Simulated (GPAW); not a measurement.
## CsGeCl3 (R3m): changed settings of a GW run in GPAW

A base run on CsGeCl3 (R3m), then changed inputs.

Program: GPAW 26.7.0. Level of theory: LDA and many-body steps on it, plane waves. Results are calculated unless marked as measured.

## 1. The structure

Symmetry: R3m, No. 160, trigonal system. The conventional cell has a = 7.694 Å, b = 7.694 Å, c = 9.535 Å, α = 90.00°, β = 90.00°, γ = 120.00°. Nearest to Cs lie 12 Cl at 3.86 to 3.90 Å. Ge has 3 Cl at 2.37 Å nearest. Cl has 2 Ge at 2.37 to 3.10 Å and 4 Cs at 3.86 to 3.90 Å nearest. Farther neighbours and most contacts between anions are not listed.

Coordinates:

```xyz
5
Lattice="3.8468 2.2210 3.1783 -3.8468 2.2210 3.1783 0.0000 -4.4419 3.1783" Properties=species:S:1:pos:R:3 pbc="T T T"
Cs    0.0000    0.0000    9.5197
Ge    0.0000    0.0000    4.9156
Cl    0.0000   -2.0074    6.1725
Cl   -1.7385    1.0037    6.1725
Cl    1.7385    1.0037    6.1725
```

The cell and positions are those that the Materials Project relaxed with its own functionals (PBE, PBE+U or r2SCAN), kept fixed. Spin-orbit coupling is left out unless a step names it.

## 2. Base

This step: GPAW 26.7.0; G0W0 on LDA, plane waves, PAW.

Now the one-shot GW correction: screening in the RPA, then the self-energy of the levels asked for.

run.py

```python
import json
import numpy as np
from gpaw.mpi import world
from gpaw.response.g0w0 import G0W0

gw = G0W0('full.gpw',
    filename='gw',
    kpts=[0, 3],
    bands=(15, 19),
    ecut=39,
    nbands=90,
    integrate_gamma='WS',
    ppa=True)
gw.calculate()
res = {mode: {k: v for k, v in r.items() if k != 'sigma_eskwn'}
       for mode, r in gw.all_results.items()}

if world.rank == 0:
    with open('result.json', 'w') as f:
        json.dump(res, f, default=lambda x: x.tolist())
```

Command:

```console
> mpirun -n 4 gpaw python run.py
```

Numbers of over 12 decimals in the logs are rounded to 6 here.

The program printed:

```text
Using integrator: PointIntegrator
FrequencyGridDescriptor(from 0.000+0.000j to 0.000+27.211j eV, 2 points)
Nonperiodic BCs:  [False False False]
Using integrator: PointIntegrator
FrequencyGridDescriptor(from 0.000+0.000j to 0.000+27.211j eV, 2 points)
Nonperiodic BCs:  [False False False]
  ___  _ _ _
 |   || | | |
 | | || | | |
 |__ ||_____|
 |___|

BZ k-points: Symmetries present (total): 6

  [... matrices ...]
8 k-points: 2 x 2 x 2 Monkhorst-Pack grid + [1/4,1/4,1/4]
4 k-points in the irreducible part of the Brillouin zone
       k-points in crystal coordinates                weights
   0:     0.00000000    0.00000000    0.00000000          1/8
   1:     0.50000000    0.00000000    0.00000000          3/8
   2:     0.50000000    0.50000000    0.00000000          3/8
   3:     0.50000000    0.50000000    0.50000000          1/8

Distributing spins, k-points and bands (1 x 2 x 4) over 4 processes
Number of blocks: 1

Quasi particle states:
k-points (IBZ indices): [0, 3]
Band range: (15, 19)
  [... matrices ...]
Computational parameters:
Plane wave cut-off: 39 eV
Number of bands: 90
Coulomb cutoff: None
Broadening: 0.1 eV

fxc modes: GW
Kernel: RPA
Using Godby-Needs plasmon-pole approximation:
  Fitting energy: i*E0, E0 = 1.000 Hartree
Summing all q:

Calculating screened Coulomb potential
No Coulomb truncation
FrequencyGridDescriptor(from 0.000+0.000j to 0.000+27.211j eV, 2 points)
Removing empty qpoint cache files...

Calculating chi0 body with:
    Ground state adapter containing:
    Number of spins: 1
    Number of kpoints: 8
    Number of irreducible kpoints: 4
    Number of completely occupied states: 17
    Number of partially occupied states: 17
    Occupied states memory: 5.105759 M / cpu

    Linear response parametrization:
    q_c: [0.0, 0.0, 0.0]
    Number of frequency points: 2
    Planewave cutoff: 39.0
    Number of bands: 90
    Number of planewaves: 81
    Broadening (eta): 1e-06
    comm.size: 4
    kncomm.size: 4
    blockcomm.size: 1

    Memory estimate of potentially large arrays:
        chi0_wGG: 0.200226 M / cpu
Integrating chi0 body.

Symmetries of q_c:
    Direct symmetries (Uq -> q): 6
    Indirect symmetries (TUq -> q): 6
In total 12 allowed symmetries.

  [... matrices ...]
4 groups of equivalent kpoints. 50.0% reduction.

Integral kind: response function
Integrating chi0 head and wings.

Symmetries of q_c:
    Direct symmetries (Uq -> q): 6
    Indirect symmetries (TUq -> q): 6
In total 12 allowed symmetries.

  [... matrices ...]
4 groups of equivalent kpoints. 50.0% reduction.

Integral kind: response function wings

Calculating chi0 body with:
    Ground state adapter containing:
    Number of spins: 1
    Number of kpoints: 8
    Number of irreducible kpoints: 4
    Number of completely occupied states: 17
    Number of partially occupied states: 17
    Occupied states memory: 5.105759 M / cpu

    Linear response parametrization:
[... the further q-points ...]

Results:
f:      Occupation numbers
eps:     KS-eigenvalues [eV]
vxc:     KS vxc [eV]
exx:     Exact exchange [eV]
sigma:   Self-energies [eV]
dsigma:  Self-energy derivatives
Z:       Renormalization factors
qp:      QP-energies [eV]

k-point 0 (0): (0.000, 0.000, 0.000)                GW
band       f     eps     vxc     exx   sigma  dsigma       Z      qp
                                                                   GW
  15   1.000   0.082 -16.620 -20.747   3.307  -0.270   0.788  -0.563
  16   1.000   0.276 -16.384 -20.099   3.015  -0.268   0.789  -0.276
  17   0.000   5.796  -8.582  -4.197  -3.220  -0.183   0.845   6.780
  18   0.000   6.668  -7.933  -3.595  -3.087  -0.180   0.848   7.729

k-point 1 (3): (0.500, 0.500, 0.500)                GW
band       f     eps     vxc     exx   sigma  dsigma       Z      qp
                                                                   GW
  15   1.000   0.420 -16.842 -21.033   3.359  -0.271   0.787  -0.235
  16   1.000   2.598 -16.909 -18.910   1.990  -0.245   0.803   2.590
  17   0.000   4.546 -13.256  -8.513  -2.886  -0.220   0.820   6.069
  18   0.000   4.547 -12.302  -7.641  -2.927  -0.221   0.819   5.966
```

Run time: 7.8 s. Hardware: 4 MPI ranks of Arm Neoverse V2, shared host; peak memory 1.3 GiB; 31 s of CPU time.

This step gave:

| Quantity | Value |
| --- | --- |
| G0W0 gap on the points computed | 3.377 eV |
| least direct G0W0 gap on the computed points | 3.377 eV |
| Z at the valence top | 0.8033 |
| Z at the conduction bottom | 0.8189 |
| starting gap on the mesh | 1.948 eV |
| k of the valence top | 0.5, 0.5, 0.5 |
| k of the conduction bottom | 0.5, 0.5, 0.5 |

The gap on the mesh goes from 1.95 eV to 3.38 eV, a correction of +1.43 eV.

## 3. Fewer bands

Changes to run.py since step 2:

```diff
@@ -9,4 +9,4 @@
     bands=(15, 19),
-    ecut=39,
-    nbands=90,
+    ecut=52,
+    nbands=37,
     integrate_gamma='WS',
```

Command:

```console
> mpirun -n 4 gpaw python run.py
```

The program printed:

```text
Using integrator: PointIntegrator
FrequencyGridDescriptor(from 0.000+0.000j to 0.000+27.211j eV, 2 points)
Nonperiodic BCs:  [False False False]
Using integrator: PointIntegrator
FrequencyGridDescriptor(from 0.000+0.000j to 0.000+27.211j eV, 2 points)
Nonperiodic BCs:  [False False False]
  ___  _ _ _
 |   || | | |
 | | || | | |
 |__ ||_____|
 |___|

BZ k-points: Symmetries present (total): 6

  [... matrices ...]
8 k-points: 2 x 2 x 2 Monkhorst-Pack grid + [1/4,1/4,1/4]
4 k-points in the irreducible part of the Brillouin zone
       k-points in crystal coordinates                weights
   0:     0.00000000    0.00000000    0.00000000          1/8
   1:     0.50000000    0.00000000    0.00000000          3/8
   2:     0.50000000    0.50000000    0.00000000          3/8
   3:     0.50000000    0.50000000    0.50000000          1/8

Distributing spins, k-points and bands (1 x 2 x 4) over 4 processes
Number of blocks: 1

Quasi particle states:
k-points (IBZ indices): [0, 3]
Band range: (15, 19)
  [... matrices ...]
Computational parameters:
Plane wave cut-off: 52 eV
Number of bands: 37
Coulomb cutoff: None
Broadening: 0.1 eV

fxc modes: GW
Kernel: RPA
Using Godby-Needs plasmon-pole approximation:
  Fitting energy: i*E0, E0 = 1.000 Hartree
Summing all q:

Calculating screened Coulomb potential
No Coulomb truncation
FrequencyGridDescriptor(from 0.000+0.000j to 0.000+27.211j eV, 2 points)
Removing empty qpoint cache files...

Calculating chi0 body with:
    Ground state adapter containing:
    Number of spins: 1
    Number of kpoints: 8
    Number of irreducible kpoints: 4
    Number of completely occupied states: 17
    Number of partially occupied states: 17
    Occupied states memory: 5.105759 M / cpu

    Linear response parametrization:
    q_c: [0.0, 0.0, 0.0]
    Number of frequency points: 2
    Planewave cutoff: 52.0
    Number of bands: 37
    Number of planewaves: 147
    Broadening (eta): 1e-06
    comm.size: 4
    kncomm.size: 4
    blockcomm.size: 1

    Memory estimate of potentially large arrays:
        chi0_wGG: 0.659454 M / cpu
Integrating chi0 body.

Symmetries of q_c:
    Direct symmetries (Uq -> q): 6
    Indirect symmetries (TUq -> q): 6
In total 12 allowed symmetries.

  [... matrices ...]
4 groups of equivalent kpoints. 50.0% reduction.

Integral kind: response function
Integrating chi0 head and wings.

Symmetries of q_c:
    Direct symmetries (Uq -> q): 6
    Indirect symmetries (TUq -> q): 6
In total 12 allowed symmetries.

  [... matrices ...]
4 groups of equivalent kpoints. 50.0% reduction.

Integral kind: response function wings

Calculating chi0 body with:
    Ground state adapter containing:
    Number of spins: 1
    Number of kpoints: 8
    Number of irreducible kpoints: 4
    Number of completely occupied states: 17
    Number of partially occupied states: 17
    Occupied states memory: 5.105759 M / cpu

    Linear response parametrization:
[... the further q-points ...]

Results:
f:      Occupation numbers
eps:     KS-eigenvalues [eV]
vxc:     KS vxc [eV]
exx:     Exact exchange [eV]
sigma:   Self-energies [eV]
dsigma:  Self-energy derivatives
Z:       Renormalization factors
qp:      QP-energies [eV]

k-point 0 (0): (0.000, 0.000, 0.000)                GW
band       f     eps     vxc     exx   sigma  dsigma       Z      qp
                                                                   GW
  15   1.000   0.082 -16.620 -20.747   3.759  -0.282   0.780  -0.205
  16   1.000   0.276 -16.384 -20.099   3.464  -0.278   0.783   0.079
  17   0.000   5.796  -8.582  -4.197  -2.499  -0.171   0.854   7.406
[...]
k-point 1 (3): (0.500, 0.500, 0.500)                GW
band       f     eps     vxc     exx   sigma  dsigma       Z      qp
                                                                   GW
[...]
17   0.000   4.546 -13.256  -8.513  -2.084  -0.210   0.826   6.743
  18   0.000   4.547 -12.302  -7.641  -2.099  -0.212   0.825   6.661
```

The job ended after 5.6 s (4 MPI ranks; peak memory 1.3 GiB).

Numbers from this step:

```yaml
g0w0_gap_on_the_points_computed: 3.712 eV
least_direct_g0w0_gap_on_the_computed_points: 3.712 eV
z_at_the_valence_top: 0.8040
z_at_the_conduction_bottom: 0.8254
starting_gap_on_the_mesh: 1.948 eV
k_of_the_valence_top: 0.5, 0.5, 0.5
k_of_the_conduction_bottom: 0.5, 0.5, 0.5
```

## 4. Unknown kernel

This step: G0W0 with a vertex from the B3LYP kernel on LDA, plane waves, PAW.

Changes to run.py since step 3:

```diff
@@ -10,5 +10,6 @@
     ecut=52,
-    nbands=37,
+    nbands=138,
     integrate_gamma='WS',
-    ppa=True)
+    ppa=True,
+    xc='B3LYP')
 gw.calculate()
```

Command:

```console
> mpirun -n 4 gpaw python run.py
```

The program printed:

```text
Using integrator: PointIntegrator
FrequencyGridDescriptor(from 0.000+0.000j to 0.000+27.211j eV, 2 points)
Nonperiodic BCs:  [False False False]
Using integrator: PointIntegrator
FrequencyGridDescriptor(from 0.000+0.000j to 0.000+27.211j eV, 2 points)
Nonperiodic BCs:  [False False False]

--- the script ended with ---
AttributeError: 'XCFlags' object has no attribute 'xc'
```

Elapsed: 12 s, on 4 MPI ranks; peak memory 0.59 GiB.

The run stopped with an error after 12 s.

The program's words: AttributeError: 'XCFlags' object has no attribute 'xc'

The fault put into this input: unknown kernel.

## 5. The runs together

Times are wall times on 4 MPI ranks of Arm Neoverse V2, shared host, good to a factor of about two.

| run | mesh | bands | screening cutoff (eV) | DFT gap (eV) | gap on the mesh (eV) | direct (eV) | time |
| --- | --- | --- | --- | --- | --- | --- | --- |
| base | 2×2×2 | 90 | 39 | 1.948 | 3.377 | 3.377 | 7.8 s |
| fewer bands | 2×2×2 | 37 | 52 | 1.948 | 3.712 | 3.712 | 5.6 s |

## 6. Results

```
base         : 3.377 eV
fewer bands  : 3.712 eV
known limits : not at the basis limit; no spin-orbit coupling; coarse k mesh
```

What this shows: Fewer bands: +0.335 eV against base (keys changed: ecut_chi and nbands; the shift is their joint effect). Bands and cutoff are finite, so the gap is not at the basis limit. The miss can reach some tenths of an eV and take either sign; the mesh is an error of its own. These stock PAW sets were not made for GW; the filled d or f shell of Ge lies in the frozen core, which bears on start and correction. In the G0W0 runs levels were corrected at 2 k points alone, so a gap called «on the mesh» is the least over those, and an edge elsewhere would be missed. The 2×2×2 mesh is coarse for this cell, which bears on the long-range parts of exchange and screening. The many-body steps are scalar-relativistic: spin-orbit coupling is not in them.

[Paths, hosts, dates, memory and timing lines, banners, echoed tables and standing remarks are left out of the program output.]

[Logs are printed without paths, hosts, clocks, repeated set-up lines and the standing remarks that a program may print on its own settings, such as how far it seeks lower states.]

[Runs of the session that timed out or met a known fault of the program may be left out.]

[Hosts, paths, dates, database ids (printed as entryN), source tags and the programs' standing remarks are cut or masked in the printed files.]
